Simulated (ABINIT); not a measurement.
**A GW chain in ABINIT: CaS (Oldhamite)**

Wanted: ground state, empty states, screening and self-energy for CaS (Oldhamite).

Program: ABINIT 10.8.3. Level of theory: LDA and many-body steps on it, plane waves. Results are calculated unless marked as measured.

The database entry behind the starting cell differs from later determinations by our own check (0.1 to 0.3 % short, probably kX units), so it need not match the best structure at ambient conditions.

## Step 1: The structure

The structure is cubic, space group Fm-3m (No. 225). The conventional cell has a = 5.686 Å, b = 5.686 Å, c = 5.686 Å, α = 90.00°, β = 90.00°, γ = 90.00°. Nearest to Ca lie 6 S at 2.84 Å. Nearest to S lie 6 Ca at 2.84 Å. Farther neighbours and most contacts between anions are not listed.

The cell and positions come from the Crystallography Open Database and are kept as given unless a step says otherwise.

## Step 2: Ground state

This step: ABINIT 10.8.3; DFT, LDA, plane waves, norm-conserving pseudopotentials.

The ground-state density comes first.

run.abi reads:

```
acell 3*1.0 Angstrom
rprim 
  -0.000000000000 2.843000000000 2.843000000000
  2.843000000000 -0.000000000000 2.843000000000
  2.843000000000 2.843000000000 -0.000000000000
ntypat 2
znucl 20 16
natom 2
typat 1 2
xred 
  0.000000000000 0.000000000000 0.000000000000
  0.500000000000 0.500000000000 0.500000000000
pp_dirpath "pseudos"
pseudos "Ca.upf, S.upf"
ecut 30
ngkpt 6 6 6
nshiftk 1
shiftk 0 0 0
kptopt 1
chksymbreak 0
nband 13
occopt 1
tolvrs 1e-10
nstep 60
prtwf 0
optforces 0
optstress 0
indata_prefix "in"
outdata_prefix "out"
tmpdata_prefix "tmp"
```

The run is started by

```console
> OMP_NUM_THREADS=1 mpirun -n 4 abinit run.abi > log
```

Numbers of over 12 decimals in the logs are rounded to 6 here.

Output:

```text
.Version 10.8.3 of ABINIT. v10.8.2 released Aug 2026.

 Symmetries : space group Fm -3 m (#225); Bravais cF (face-center cubic)
================================================================================
 Values of the parameters that define the memory need of the present run
     intxc =       0    ionmov =       0      iscf =       7    lmnmax =       6
     lnmax =       6     mgfft =      40  mpssoang =       3    mqgrid =    3001
     natom =       2  nloc_mem =       1    nspden =       1   nspinor =       1
    nsppol =       1      nsym =      48    n1xccc =    2501    ntypat =       2
    occopt =       1   xclevel =       1
-    mband =          13        mffmem =           1         mkmem =           4
       mpw =        2457          nfft =       64000          nkpt =          16
================================================================================
  Rough estimation (10% accuracy) of disk space for files :
================================================================================

--------------------------------------------------------------------------------
------------- Echo of variables that govern the present computation ------------
--------------------------------------------------------------------------------
 -outvars: echo values of preprocessed input variables --------
            acell      1.8897261259E+00  1.8897261259E+00  1.8897261259E+00 Bohr

      chksymbreak           0
             ecut      3.00000000E+01 Hartree
-          fftalg         312

              ixc       -1012
              kpt      0.00000000E+00  0.00000000E+00  0.00000000E+00
                       1.66666667E-01  0.00000000E+00  0.00000000E+00
                       3.33333333E-01  0.00000000E+00  0.00000000E+00
                       5.00000000E-01  0.00000000E+00  0.00000000E+00
                       1.66666667E-01  1.66666667E-01  0.00000000E+00
                       3.33333333E-01  1.66666667E-01  0.00000000E+00
                       5.00000000E-01  1.66666667E-01  0.00000000E+00
                      -3.33333333E-01  1.66666667E-01  0.00000000E+00
                      -1.66666667E-01  1.66666667E-01  0.00000000E+00
   [... 5 further rows ...]
                      -3.33333333E-01  3.33333333E-01  1.66666667E-01
                      -3.33333333E-01  5.00000000E-01  1.66666667E-01
         kptrlatt        6    0    0      0    6    0      0    0    6
          kptrlen      4.55871010E+01
P           mkmem           4
            natom           2
            nband          13
            ngfft          40      40      40
             nkpt          16
            nstep          60
             nsym          48
           ntypat           2
              occ      2.000000  2.000000  2.000000  2.000000  2.000000  2.000000
                       2.000000  2.000000  0.000000  0.000000  0.000000  0.000000
                       0.000000
        optforces           0
        optstress           0
            prtwf           0
            rprim     -0.0000000000E+00  2.8430000000E+00  2.8430000000E+00
[...]
spgroup         225

           tolvrs      1.00000000E-10

             xred      0.0000000000E+00  0.0000000000E+00  0.0000000000E+00
[...]
znucl       20.00000   16.00000

================================================================================

 chkinp: Checking input parameters for consistency.

================================================================================
== DATASET  1 ==================================================================
-   mpi_nproc: 4, omp_nthreads: 1 (-1 if OMP is not activated)

--- !DatasetInfo
iteration_state: {dtset: 1, }
dimensions: {natom: 2, nkpt: 16, mband: 13, nsppol: 1, nspinor: 1, nspden: 1, mpw: 2457, }
cutoff_energies: {ecut:  30.0, pawecutdg:  -1.0, }
electrons: {nelect:   1.60000000E+01, charge:   0.00000000E+00, occopt:   1.00000000E+00, tsmear:   1.00000000E-02, }

 Real(R)+Recip(G) space primitive vectors, cartesian coordinates (Bohr,Bohr^-1):
 R(1)=  0.0000000  5.3724914  5.3724914  G(1)= -0.0930667  0.0930667  0.0930667
 R(2)=  5.3724914  0.0000000  5.3724914  G(2)=  0.0930667 -0.0930667  0.0930667
 R(3)=  5.3724914  5.3724914  0.0000000  G(3)=  0.0930667  0.0930667 -0.0930667
 Unit cell volume ucvol=  3.1013957E+02 bohr^3
 Angles (23,13,12)=  6.00000000E+01  6.00000000E+01  6.00000000E+01 degrees

 getcut: wavevector=  0.0000  0.0000  0.0000  ngfft=  40  40  40
         ecut(hartree)=     30.000   => boxcut(ratio)=   2.13522

--- Pseudopotential description ------------------------------------------------
- Ca Generated using ONCVPSP code by D. R. Hamann
- 20.00000  10.00000  180309                  znucl, zion, pspdat
12 -1012 2 -1 1724                            pspcod,pspxc,lmax,lloc,mmax
     nproj     2     2     2
  pspatm : epsatm=   12.51424511
         --- l  ekb(1:nproj) -->
[...]
pspatm: atomic psp has been read  and splines computed

- S Generated using ONCVPSP code by D. R. Hamann
- 16.00000   6.00000  180309                  znucl, zion, pspdat
12 -1012 2 -1 1132                            pspcod,pspxc,lmax,lloc,mmax
     nproj     2     2     2
  pspatm : epsatm=    8.64647033
         --- l  ekb(1:nproj) -->
[...]
2   -2.858321   -0.603195
 pspatm: atomic psp has been read  and splines computed

   3.38571447E+02                                ecore*ucvol(ha*bohr**3)
--------------------------------------------------------------------------------

_setup2: Arith. and geom. avg. npw (full set) are    2435.310    2435.294

================================================================================

--- !BeginCycle
iteration_state: {dtset: 1, }
solver: {iscf: 7, nstep: 60, nline: 4, wfoptalg: 0, }
tolerances: {tolvrs: 1.00E-10, }

     iter   Etot(hartree)      deltaE(h)  residm     vres2
 ETOT  1  -49.868067122344    -4.987E+01 8.537E-02 8.932E+01
 ETOT  2  -49.894340872730    -2.627E-02 1.508E-02 2.657E+01
 ETOT  3  -49.898501082655    -4.160E-03 1.001E-02 5.031E-02
 ETOT  4  -49.898519255377    -1.817E-05 5.961E-03 3.277E-03
 ETOT  5  -49.898519763110    -5.077E-07 6.895E-03 3.087E-04
 ETOT  6  -49.898519808102    -4.499E-08 3.694E-03 6.264E-06
 ETOT  7  -49.898519809202    -1.101E-09 3.738E-03 3.015E-08
 ETOT  8  -49.898519809210    -7.539E-12 1.059E-03 1.446E-09
 ETOT  9  -49.898519809208     1.421E-12 1.830E-03 8.812E-11

 At SCF step    9       vres2   =  8.81E-11 < tolvrs=  1.00E-10 =>converged.

--- !ResultsGS
iteration_state: {dtset: 1, }
comment   : Summary of ground state results
lattice_vectors:
- [ -0.0000000,   5.3724914,   5.3724914, ]
- [  5.3724914,  -0.0000000,   5.3724914, ]
- [  5.3724914,   5.3724914,  -0.0000000, ]
lattice_lengths: [   7.59785,    7.59785,    7.59785, ]
lattice_angles: [ 60.000,  60.000,  60.000, ] # degrees, (23, 13, 12)
lattice_volume:   3.1013957E+02
convergence: {deltae:  1.421E-12, res2:  8.812E-11, residm:  1.830E-03, diffor:  0.000E+00, }
etotal    :  -4.98985198E+01
entropy   :   0.00000000E+00
fermie    :   1.47128913E-01
cartesian_stress_tensor: null
pressure_GPa: null
xred      :
- [  0.0000E+00,   0.0000E+00,   0.0000E+00, Ca]
- [  5.0000E-01,   5.0000E-01,   5.0000E-01,  S]
cartesian_forces: null
force_length_stats: {min: null, max: null, mean: null, }

 Integrated electronic density in atomic spheres:
 ------------------------------------------------
 Atom  Sphere_radius  Integrated_density
    1        2.00000          7.56558769
    2        2.00000          3.89469646
================================================================================

 ----iterations are completed or convergence reached----

 Mean square residual over all n,k,spin=   20.689E-06; max=  18.305E-04
 reduced coordinates (array xred) for    2 atoms
       0.000000000000      0.000000000000      0.000000000000
       0.500000000000      0.500000000000      0.500000000000
 rms dE/dt=  0.0000E+00; max dE/dt=  0.0000E+00; dE/dt below (all hartree)
    1       0.000000000000      0.000000000000      0.000000000000
    2       0.000000000000      0.000000000000      0.000000000000

 cartesian coordinates (angstrom) at end:
    1      0.000000     0.000000     0.000000
    2      2.843000     2.843000     2.843000
 length scales=  1.889726125908  1.889726125908  1.889726125908 bohr
              =  1.000000000000  1.000000000000  1.000000000000 angstroms
 prteigrs : about to open file out_EIG
 Fermi (or HOMO) energy (hartree) =   0.14713   Average Vxc (hartree)=  -0.36058
 Eigenvalues (hartree) for nkpt=  16  k points:
 kpt#   1, nband= 13, wtk=  0.00463, kpt=  0.0000  0.0000  0.0000 (reduced coord)
  -1.27981   -0.58954   -0.58954   -0.58954   -0.26881    0.14713    0.14713    0.14713
   0.29054    0.29281    0.29281    0.29297    0.31628
 prteigrs : prtvol=0 or 1, do not print more k-points.

--- !EnergyTerms
iteration_state     : {dtset: 1, }
comment             : Components of total free energy in Hartree
kinetic             :  1.71524608161802E+01
hartree             :  9.38005661633245E+00
xc                  : -1.04869465069097E+01
Ewald energy        : -3.51005304371926E+01
psp_core            :  1.09167446765725E+00
local_psp           : -3.66112386280913E+01
non_local_psp       :  4.67600386281540E+00
total_energy        : -4.98985198092083E+01
total_energy_eV     : -1.35780789563110E+03
band_energy         : -6.05367905458794E+00

== END DATASET(S) ==============================================================
================================================================================

 -outvars: echo values of variables after computation  --------
           etotal     -4.9898519809E+01
            nband          13
             nkpt          16
          spgroup         225
 [... the other variables as echoed above ...]

 Calculation completed.
```

The job ended after 6.6 s (4 MPI ranks of Arm Neoverse V1, shared host; peak memory 0.28 GiB).

This step gave:

```yaml
total_energy: -1357.8079 eV
gap: 2.141 eV
k_of_the_valence_top: 0, 0, 0
k_of_the_conduction_bottom: 0.5, 0.5, 0
least_direct_gap: 2.965 eV
```

The gap is indirect, with the least direct gap 0.82 eV higher.

(Part 1 of 3 ends here.)

[Paths, hosts, dates, memory and timing lines, banners, echoed tables and standing remarks are left out of the program output.]

[Logs are printed without paths, hosts, clocks, repeated set-up lines and the standing remarks that a program may print on its own settings, such as how far it seeks lower states.]

[Runs of the session that timed out or met a known fault of the program may be left out.]

[Hosts, paths, dates, database ids (printed as entryN), source tags and the programs' standing remarks are cut or masked in the printed files.]

[G0W0 gaps are taken among the corrected bands and points alone; a level outside them can change the order at an edge.]

[Where the unnamed code stands beside ABINIT at settings called matched, ABINIT's density can come from a denser mesh and the files from another edition; pairs whose starting gaps differed by over 0.03 eV were left out, so agreement reads better than it is.]
